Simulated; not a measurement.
## Charge state +2 of V_N in AlN (F-43m)

How does the lattice of AlN (F-43m) respond to V_N at charge +2, and which states lie at the filling edge? The model is a cell of 54 host atoms with 1 N taken out.

Calculated with an electronic-structure code; plane-wave PAW DFT, r2SCAN and PBEsol; relaxation and single points of a defect supercell at fixed charge in a uniform background.

Report form: the programs' logs are mostly left out.

## Step 1: Starting point

The cell holds 53 atoms: 27 Al and 26 N. Cell: a = 9.269 Å, b = 9.269 Å, c = 9.269 Å, α = 60.0°, β = 60.0°, γ = 60.0°. It derives from AlN (space group F-43m). Nearest the centre at fractional (0.417, 0.417, 0.417): Al28 at 1.89 Å, Al32 at 1.89 Å, Al44 at 1.89 Å, Al27 at 1.89 Å, N24 at 3.09 Å, N29 at 3.09 Å, N31 at 3.09 Å, N12 at 3.09 Å. The cell carries charge +2.

Structure file:

```xyz
53
Lattice="0.0000 6.5542 6.5542 6.5542 0.0000 6.5542 6.5542 6.5542 0.0000" Properties=species:S:1:pos:R:3 pbc="T T T"
Al    0.0000    0.0000    0.0000
N     1.0924    1.0924    1.0924
Al    2.1847    2.1847    0.0000
N     3.2771    3.2771    1.0924
Al    4.3695    4.3695    0.0000
N     5.4618    5.4618    1.0924
Al    2.1847    0.0000    2.1847
N     3.2771    1.0924    3.2771
Al    4.3695    2.1847    2.1847
N     5.4618    3.2771    3.2771
Al    6.5542    4.3695    2.1847
N     7.6466    5.4618    3.2771
Al    4.3695    0.0000    4.3695
N     5.4618    1.0924    5.4618
Al    6.5542    2.1847    4.3695
N     7.6466    3.2771    5.4618
Al    8.7389    4.3695    4.3695
N     9.8313    5.4618    5.4618
Al    0.0000    2.1847    2.1847
N     1.0924    3.2771    3.2771
Al    2.1847    4.3695    2.1847
N     3.2771    5.4618    3.2771
Al    4.3695    6.5542    2.1847
N     5.4618    7.6466    3.2771
Al    2.1847    2.1847    4.3695
N     3.2771    3.2771    5.4618
Al    4.3695    4.3695    4.3695
Al    6.5542    6.5542    4.3695
N     7.6466    7.6466    5.4618
Al    4.3695    2.1847    6.5542
N     5.4618    3.2771    7.6466
Al    6.5542    4.3695    6.5542
N     7.6466    5.4618    7.6466
Al    8.7389    6.5542    6.5542
N     9.8313    7.6466    7.6466
Al    0.0000    4.3695    4.3695
N     1.0924    5.4618    5.4618
Al    2.1847    6.5542    4.3695
N     3.2771    7.6466    5.4618
Al    4.3695    8.7389    4.3695
N     5.4618    9.8313    5.4618
Al    2.1847    4.3695    6.5542
N     3.2771    5.4618    7.6466
Al    4.3695    6.5542    6.5542
N     5.4618    7.6466    7.6466
Al    6.5542    8.7389    6.5542
N     7.6466    9.8313    7.6466
Al    4.3695    4.3695    8.7389
N     5.4618    5.4618    9.8313
Al    6.5542    6.5542    8.7389
N     7.6466    7.6466    9.8313
Al    8.7389    8.7389    8.7389
N     9.8313    9.8313    9.8313
```

Known beforehand: the electronic dielectric constant, 4.64, and the static one, 8.51, computed on the host (DFPT, PBEsol, on the r2SCAN cell), and a cell off the functional's own equilibrium shifts the ionic part.

The cell's shortest repeat is 9.3 Å.

Spin is on, and the cell's moment is fixed at 1 μB.

## Step 2: Geometry, r2SCAN

Random displacements of about 0.05 Å break the site symmetry at the start, so that the relaxation can reach a distorted minimum if there is one. Forces are taken at one point at (¼, ¼, ¼). The cell holds 2 electrons fewer than the neutral one, with a uniform background that keeps it neutral on the whole. The electron count is odd, so at least one spin is unpaired; this run locks the moment at 1 μB.

Input file qp2_M1.relax/input.yaml:

```yaml
crystal:
  lattice:
    - [0.0, 2.18472995, 2.18472995]
    - [2.18472995, 0.0, 2.18472995]
    - [2.18472995, 2.18472995, 0.0]
  atoms:
    - { symbol: Al, position: [0.0, 0.0, 0.0] }
    - { symbol: "N", position: [0.25, 0.25, 0.25] }
  supercell: [3, 3, 3]
  defects: [{ vacancy: 27 }]
total_charge: 2
basis:
  ecutwfc: 500
  xc_grid: 2
hamiltonian:
  xc: r2scan
  pseudopotentials: { kind: paw, paw: { folder: soft_1 } }
kpoints:
  mp_grid: { grid: [1, 1, 1], shift: [0.25, 0.25, 0.25] }
magnetization:
  spin_polarized: true
  initial_magnetization: 1
  spin_locking: { lock_magnetization: hard }
scf:
  occupations: { method: fixed }
  max_iter: 80
output:
  forces: true
  charged_corrections: { epsilon: 4.64, static_epsilon: 8.51 }
relax:
  f_tol: 0.02
  max_steps: 80
  random_displacement: { amplitude: 0.05, seed: 1738 }
checkpoint:
  write: "../qp2_M1.relax.run"
  compress: false
  write_wavefunctions: true
  write_every: 100000
```

Launch:

```bash
> dft run input.yaml --threads 4 --pin off --max-ram 7536MiB --backend cpu --events-out ev --progress --plain --runs-dir out
```

Elapsed: 3.6 min, on 4 threads of Intel Xeon Platinum 8259CL at 2.50GHz (Skylake/Cascade Lake), shared host; peak memory 1.8 GiB; 13 min of CPU time.

Step by step:

| step | energy less that of the first step (eV) | largest force component (eV/Å) |
| --- | --- | --- |
| 1 | 0.0000 | 1.6898 |
| 2 | -1.2863 | 1.8818 |
| 3 | -1.8132 | 1.2959 |
| 4 | -1.8260 | 0.9253 |
| 5 | -2.3256 | 0.2413 |
| 6 | -2.3393 | 0.0859 |
| 7 | -2.3430 | 0.0510 |
| 8 | -2.3437 | 0.0466 |
| 9 | -2.3444 | 0.0050 |
| 10 | -2.3444 | 0.0050 |

The atoms that moved most (Å, from the sites as typed, ahead of the random displacement, the mean shift of all atoms taken out):

```csv
atom,dx,dy,dz,length
Al27,-0.129,-0.129,-0.129,0.224
Al44,-0.125,0.124,0.123,0.215
Al28,0.123,0.123,-0.125,0.214
Al32,0.123,-0.125,0.123,0.214
Al30,0.000,-0.021,-0.003,0.021
Al23,0.000,-0.003,-0.021,0.021
Al15,-0.003,-0.021,0.000,0.021
Al38,-0.021,-0.003,0.000,0.021
```

The largest force component ends at 0.0050 eV/Å, within the tolerance of 0.02 eV/Å. The energy fell by 2.34 eV, counted from the randomly displaced start.

The atoms nearest to the centre after the run:

```
atom  distance (Å)
Al32         2.102
Al44         2.110
Al28         2.111
Al27         2.112
 N26         3.079
 N10         3.080
 N31         3.082
 N16         3.083
 N22         3.084
 N43         3.087
 N12         3.088
 N33         3.090
 N39         3.092
 N24         3.092
 N45         3.094
 N29         3.095
```

## Step 3: Single point on the relaxed structure

The relaxed structure is kept and the sampling changed to a 2×2×2 shifted mesh. This run also reports how far each state near the gap is spread, and the spin density at the nuclei.

The sampling is now a 2×2×2 shifted mesh.

Input file qp2_M1.point/input.yaml:

```yaml
crystal:
  checkpoint: "../qp2_M1.relax.run"
  host: checkpoint
total_charge: 2
basis:
  ecutwfc: 500
  xc_grid: 2
hamiltonian:
  xc: r2scan
  pseudopotentials: { kind: paw, paw: { folder: soft_1 } }
kpoints:
  mp_grid: { grid: [2, 2, 2], shift: [0.5, 0.5, 0.5] }
magnetization:
  spin_polarized: true
  initial_magnetization: 1
  spin_locking: { lock_magnetization: hard }
scf:
  occupations: { method: fermi_dirac, width: 0.01 }
  max_iter: 80
output:
  forces: true
  eigenvalues: true
  charged_corrections:
    epsilon: 4.64
    static_epsilon: 8.51
    defect_position: [0.416667, 0.416667, 0.416667]
  eigenstates: { localisation: true }
  populations: true
  efg: {}
  band_densities: [{ bands: [v1, v1] }, { bands: [c1, c1] }]
  write_density: true
  write_potential: true
  volumetric_format: npy
checkpoint:
  read: "../qp2_M1.relax.run"
  write: "../qp2_M1.point.run"
  compress: false
  write_wavefunctions: false
  write_every: 100000
```

Wall time 2.1 min (4 threads); peak memory 2.9 GiB; 8 min of CPU time.

Under r2SCAN at a 2×2×2 shifted mesh the largest force component on this structure is 0.06 eV/Å.

From eigenstates.tsv, first k-point; energies on the run's zero. The participation number counts the atoms that a state is spread over, of 53; bands count from 0.

```csv
spin,band,energy (eV),occupation,participation,largest share on,share
down,98,6.192,1.00,26.2,N35,0.07
down,99,6.195,1.00,29.8,N37,0.05
down,100,6.280,1.00,28.1,N35,0.06
down,101,6.280,1.00,28.1,N47,0.06
down,102,6.530,1.00,23.6,N47,0.07
down,103,6.530,1.00,23.5,N14,0.07
down,104,8.336,0.00,10.2,Al28,0.15
down,105,11.395,0.00,25.8,Al27,0.13
down,106,11.611,0.00,37.4,Al27,0.08
down,107,11.687,0.00,44.7,Al44,0.05
down,108,11.687,0.00,44.7,Al19,0.04
up,99,6.181,1.00,25.6,N37,0.07
up,100,6.271,1.00,27.2,N35,0.06
up,101,6.271,1.00,27.2,N47,0.06
up,102,6.524,1.00,23.2,N47,0.07
up,103,6.524,1.00,23.2,N14,0.07
up,104,6.822,1.00,12.5,Al28,0.13
up,105,11.052,0.00,13.1,Al27,0.22
up,106,11.496,0.00,10.9,Al44,0.23
up,107,11.496,0.00,10.9,Al32,0.19
up,108,11.555,0.00,41.8,Al27,0.05
up,109,11.698,0.00,44.0,Al44,0.05
```

Under r2SCAN at the first k-point of a 2×2×2 shifted mesh, the highest filled state is spin up, spread over 12 of 53 atoms, and the lowest empty one, 1.51 eV above it, is spin down, spread over 10 of 53 atoms.

Löwdin populations of the atoms near the centre, and their excess over far atoms of the same element, which can also hold differences between inequivalent host sites (the log counts sites from 0):

```csv
atom,distance from the centre (Å),electrons,excess
Al32,2.10,1.938,0.068
Al44,2.11,1.937,0.068
Al28,2.11,1.937,0.068
Al27,2.11,1.932,0.063
N26,3.08,6.023,-0.008
N10,3.08,6.023,-0.008
N31,3.08,6.023,-0.009
N16,3.08,6.023,-0.009
```

The atoms' spheres hold 0.29 of the 1 μB, none over 0.03 μB.

Isotropic hyperfine couplings from the contact spin densities (Fermi contact term with core polarisation, no dipolar part), the largest:

```
atom  isotope  distance from the centre (Å)  contact spin density (e/Å³)  A (MHz)
Al32     27Al                          2.10                        0.166     28.7
Al28     27Al                          2.11                        0.166     28.6
Al44     27Al                          2.11                        0.165     28.6
Al27     27Al                          2.11                        0.154     26.6
Al25     27Al                          4.76                       0.0604     10.4
 Al9     27Al                          4.76                       0.0604     10.4
Al21     27Al                          4.76                       0.0604     10.4
 Al7     27Al                          4.76                       0.0556      9.6
Al19     27Al                          4.76                       0.0556      9.6
 Al3     27Al                          4.76                       0.0556      9.6
```

Spin density in the ac plane at fractional y = 0.417, through the centre, with atoms of N within 0.45 Å of it.

Values in e/Å³, 13 rows by 16 columns, each cell a mean:
```
 0.001  0.000  0.000  0.000  0.000  0.002  0.004  0.004  0.001  0.000  0.000  0.000  0.001  0.004  0.003  0.002
 0.006  0.001  0.000  0.000  0.000  0.003  0.006  0.003  0.001  0.000  0.000  0.000  0.000  0.000  0.001  0.004
 0.019  0.010  0.002  0.001  0.001  0.002  0.017  0.011  0.001  0.000  0.000  0.000  0.000  0.000  0.000  0.003
 0.001  0.021  0.025  0.002  0.000  0.004  0.027  0.016  0.001  0.000  0.000  0.000  0.001  0.000  0.000  0.000
 0.000  0.003  0.004 -0.001  0.005  0.007  0.003  0.004  0.001  0.000  0.000  0.000  0.000  0.000  0.000  0.000
 0.000  0.000 -0.001  0.003  0.023  0.044  0.033  0.010  0.000  0.000  0.001  0.000  0.000  0.000  0.000  0.000
 0.004  0.007  0.001  0.004  0.028  0.060  0.069  0.046  0.016  0.001  0.003  0.006  0.004  0.003  0.001  0.003
 0.018  0.023  0.023  0.001  0.023  0.058  0.077  0.074  0.051  0.017  0.002  0.031  0.021  0.013  0.004  0.005
 0.004  0.002  0.005  0.001  0.007  0.036  0.057  0.061  0.057  0.036  0.005  0.003  0.004  0.003  0.003  0.002
 0.000  0.000  0.000  0.001  0.000  0.004  0.014  0.021  0.022  0.015  0.003  0.000  0.001  0.000  0.000  0.000
 0.000  0.000  0.000  0.000  0.001  0.004  0.007  0.001  0.001  0.000  0.001  0.009  0.003  0.000  0.000  0.000
 0.000  0.000  0.000  0.000  0.000  0.002  0.025  0.018  0.001  0.000  0.004  0.031  0.011  0.001  0.000  0.000
 0.000  0.000  0.000  0.000  0.000  0.003  0.017  0.011  0.001  0.000  0.001  0.001  0.016  0.013  0.003  0.000
```
Columns run along a (9.3 Å), rows up along c (9.3 Å). Atoms in or near the plane, at fractional coordinates: N at (0.08, 0.08), N at (0.08, 0.42), N at (0.08, 0.75), N at (0.42, 0.08), N at (0.42, 0.75), N at (0.75, 0.08), N at (0.75, 0.42), N at (0.75, 0.75).

Electrostatic potential energy in the ac plane at fractional y = 0.417, through the centre, with atoms of N within 0.45 Å of it. With pseudopotentials it is smooth inside the atoms' cores, unlike the true potential.

Values in eV, 13 rows by 16 columns, each cell a mean:
```
 -6   5  10   6  -5  -7   1   9   9  -1  -7  -3   8   9   3  -7
  0   5  10  10   7   1   3   9  11   9   3   1   8  11  10   5
-16 -24   2   8   8  -4 -27  -6   9  10   5 -24 -16   8  10   9
 -6 -32 -19   1  -4  -2 -25 -29   1  -1   1 -15 -33  -6   1   0
 -4   3   5   5  -6  -7   3   4   6  -4  -7  -1   4   6   0  -7
 -2   6  11  10   6   1   5  10  11   7  -1   0   8  11   9   1
 -8 -10   8  11  10   9   9  10  10  11   6 -13  -3  10  10   9
-13 -39 -15   6   6   8  10  10   8   6   4 -25 -37  -3   4   4
 -2  -4  -4   1  -6  -2   7  10   7  -2  -6  -3  -7   1  -2  -7
 -5   4  10   6  -4  -6   3   9  10   5  -5  -5   5  10   6  -4
 -1   2  10  10   8   1  -1   9  11  11   6  -3   4  10  10   8
-17 -35  -6   8   7  -4 -35 -19   7   8   4 -29 -29   3   7   7
 -2 -19 -14   2  -5  -2 -12 -20   1  -3  -3  -6 -22  -5  -1  -5
```
Columns run along a (9.3 Å; values clipped at the 3rd and 97th percentile), rows up along c (9.3 Å). Atoms in or near the plane, at fractional coordinates: N at (0.08, 0.08), N at (0.08, 0.42), N at (0.08, 0.75), N at (0.42, 0.08), N at (0.42, 0.75), N at (0.75, 0.08), N at (0.75, 0.42), N at (0.75, 0.75).

Valence density in the ac plane at fractional y = 0.417, through the centre, with atoms of N within 0.45 Å of it. It is the smooth field of the valence electrons, not physical close to the nuclei.

Values in e/Å³, 13 rows by 16 columns, each cell a mean:
```
0.2 0.3 0.3 0.3 0.2 0.1 0.2 0.3 0.3 0.2 0.1 0.2 0.3 0.3 0.2 0.1
0.6 0.4 0.1 0.1 0.2 0.5 0.5 0.2 0.1 0.1 0.4 0.6 0.3 0.1 0.1 0.3
1.9 2.4 0.8 0.2 0.3 1.2 2.5 1.3 0.3 0.2 0.7 2.4 1.9 0.5 0.1 0.4
1.2 2.9 2.0 0.5 0.2 0.7 2.4 2.7 0.8 0.2 0.4 1.9 2.9 1.4 0.3 0.2
0.2 0.6 0.7 0.4 0.2 0.2 0.5 0.7 0.5 0.2 0.1 0.3 0.7 0.6 0.3 0.1
0.3 0.2 0.1 0.1 0.1 0.1 0.1 0.1 0.1 0.1 0.3 0.3 0.2 0.1 0.1 0.2
1.5 1.5 0.4 0.1 0.1 0.1 0.1 0.1 0.1 0.1 0.7 1.8 1.1 0.2 0.1 0.4
1.7 3.3 1.9 0.4 0.1 0.1 0.1 0.1 0.1 0.1 0.6 2.4 3.1 1.1 0.2 0.3
0.4 1.2 1.2 0.5 0.2 0.1 0.1 0.1 0.1 0.1 0.2 0.6 1.4 0.9 0.3 0.1
0.2 0.2 0.2 0.2 0.2 0.2 0.2 0.1 0.1 0.1 0.2 0.2 0.2 0.2 0.2 0.2
1.0 0.8 0.2 0.1 0.2 0.8 1.0 0.3 0.1 0.1 0.5 1.1 0.6 0.1 0.1 0.4
2.0 3.1 1.4 0.3 0.2 1.2 3.0 2.1 0.4 0.2 0.7 2.7 2.7 0.8 0.2 0.4
0.8 2.1 1.8 0.5 0.2 0.4 1.6 2.2 0.9 0.2 0.3 1.2 2.3 1.3 0.3 0.2
```
Columns run along a (9.3 Å), rows up along c (9.3 Å). Atoms in or near the plane, at fractional coordinates: N at (0.08, 0.08), N at (0.08, 0.42), N at (0.08, 0.75), N at (0.42, 0.08), N at (0.42, 0.75), N at (0.75, 0.08), N at (0.75, 0.42), N at (0.75, 0.75).

## Step 4: Single point, PBEsol

PBEsol on the same structure is run to see how far the result rests on the functional, though not on the errors that semilocal functionals share. This run also reports how far each state near the gap is spread, and the spin density at the nuclei.

Input file qp2_M1.pbesol/input.yaml:

```yaml
crystal:
  checkpoint: "../qp2_M1.relax.run"
  host: checkpoint
total_charge: 2
basis:
  ecutwfc: 420
  xc_grid: 2
hamiltonian:
  xc: pbesol
  pseudopotentials: { kind: paw, paw: { folder: soft_1 }, xc_functional: pbe }
kpoints:
  mp_grid: { grid: [2, 2, 2], shift: [0.5, 0.5, 0.5] }
magnetization:
  spin_polarized: true
  initial_magnetization: 1
  spin_locking: { lock_magnetization: hard }
scf:
  occupations: { method: fermi_dirac, width: 0.01 }
  max_iter: 80
output:
  forces: true
  eigenvalues: true
  charged_corrections:
    epsilon: 4.64
    static_epsilon: 8.51
    defect_position: [0.416667, 0.416667, 0.416667]
  eigenstates: { localisation: true }
  populations: true
  efg: {}
checkpoint:
  write: "../qp2_M1.pbesol.run"
  compress: false
  write_wavefunctions: false
  write_every: 100000
```

Run time: 70 s. Hardware: 4 threads; peak memory 2.1 GiB; 4.3 min of CPU time.

Under PBEsol at a 2×2×2 shifted mesh the largest force component on this structure is 0.12 eV/Å, so it isn't at rest in these settings.

Under PBEsol at the first k-point of a 2×2×2 shifted mesh, the highest filled state is spin up, spread over 12 of 53 atoms, and the lowest empty one, 0.89 eV above it, is spin down, spread over 11 of 53 atoms.

The atoms' spheres hold 0.27 of the 1 μB, none over 0.02 μB.

Contact couplings A = (2/3) μ0 ge μB gN μN ρs / (2S h), for each element's most abundant magnetic isotope:

```csv
atom,isotope,distance from the centre (Å),contact spin density (e/Å³),A (MHz)
Al32,27Al,2.10,0.172,29.7
Al28,27Al,2.11,0.172,29.7
Al44,27Al,2.11,0.172,29.7
Al27,27Al,2.11,0.167,28.8
Al21,27Al,4.76,0.0568,9.8
```

From the caveats of place-levels on the r2SCAN run of this state at a 2×2×2 shifted mesh, each cut to its opening words:

- charge +2 (1 μB): it parts from the run at its places by a charge that spreads by about 1.5 Å along one vector (1.3 Å or more is wide), by its potential at epsilon 4.64, taken [...]
- charge +2 (1 μB): its alignment with the host at atomic sites is doubtful: the mean over the far sites moves by -0.2786 eV from their farther parts to their nearer, more than [...]
- charge +2 (1 μB): flagged: stability check not made

## Step 5: Summary of results

```yaml
charge: +2
total_moment: 1.00 μB, locked in the input
energy_gained_in_the_first_finished_relaxation_of_this_state_as_set_up: 2.34 eV, from the randomly displaced start
largest_displacement_from_the_ideal_sites_r2scan: 0.22 Å
atoms_nearest_to_the_centre_r2scan: Al 2.10, Al 2.11, Al 2.11, Al 2.11, N 3.08, N 3.08, N 3.08, N 3.08, N 3.08, N 3.09, N 3.09, N 3.09, N 3.09, N 3.09 Å
correction_by_place_levels_image_charge_and_alignment_r2scan: 0.76 eV
highest_filled_state_at_the_first_k_point_r2scan_2x2x2_shifted_mesh: spin up, spread over 12 of 53 atoms
lowest_empty_state_at_the_first_k_point_r2scan_2x2x2_shifted_mesh: 1.51 eV above it, spin down, spread over 10 of 53 atoms
largest_contact_hyperfine_coupling_r2scan_2x2x2_shifted_mesh: 29 MHz (27Al, Al32)
highest_filled_state_at_the_first_k_point_pbesol_2x2x2_shifted_mesh: spin up, spread over 12 of 53 atoms
lowest_empty_state_at_the_first_k_point_pbesol_2x2x2_shifted_mesh: 0.89 eV above it, spin down, spread over 11 of 53 atoms
largest_contact_hyperfine_coupling_pbesol_2x2x2_shifted_mesh: 30 MHz (27Al, Al32)
```

What this shows: At charge +2 the cell relaxes by 2.34 eV from its start (a figure that depends in part on that start) in its first finished relaxation; after the last one (r2SCAN) atoms stand up to 0.22 Å from the ideal sites; at the first k-point (r2SCAN, 2×2×2 shifted mesh) the highest filled state is spread over 12 of 53 atoms and the lowest empty one lies 1.51 eV above it. place-levels (r2SCAN) holds charge +2 at 1 μB, and puts (+3/+2) at -0.21 eV and (+2/+1) at 0.39 eV above the valence top, with a gap of 3.92 eV. The energy fell by 2.344 eV from the randomly displaced start; against the sites as typed, Al27 ends farthest off, by 0.22 Å, once the mean shift is taken out. Against a neutral run at the same places, place-levels reads the difference in charge as wide (1.48 Å where it is widest against the cell, wide from 1.31 Å); the carrier so read can be that of either run. What this leaves open (r2SCAN results): r2SCAN makes the gap too small and tends to spread out bound carriers.

[Logs are printed without paths, hosts, clocks, repeated set-up lines and the standing remarks that a program may print on its own settings, such as how far it seeks lower states.]

[Hosts, paths, dates, database ids (printed as entryN), source tags and the programs' standing remarks are cut or masked in the printed files.]

[A defect's name tells the site on which it was built; relaxed atoms can leave that site.]

[For some hosts the program warned that the k-mesh of the response run may be too coarse for force constants and the static dielectric constant; such warnings are not shown here.]
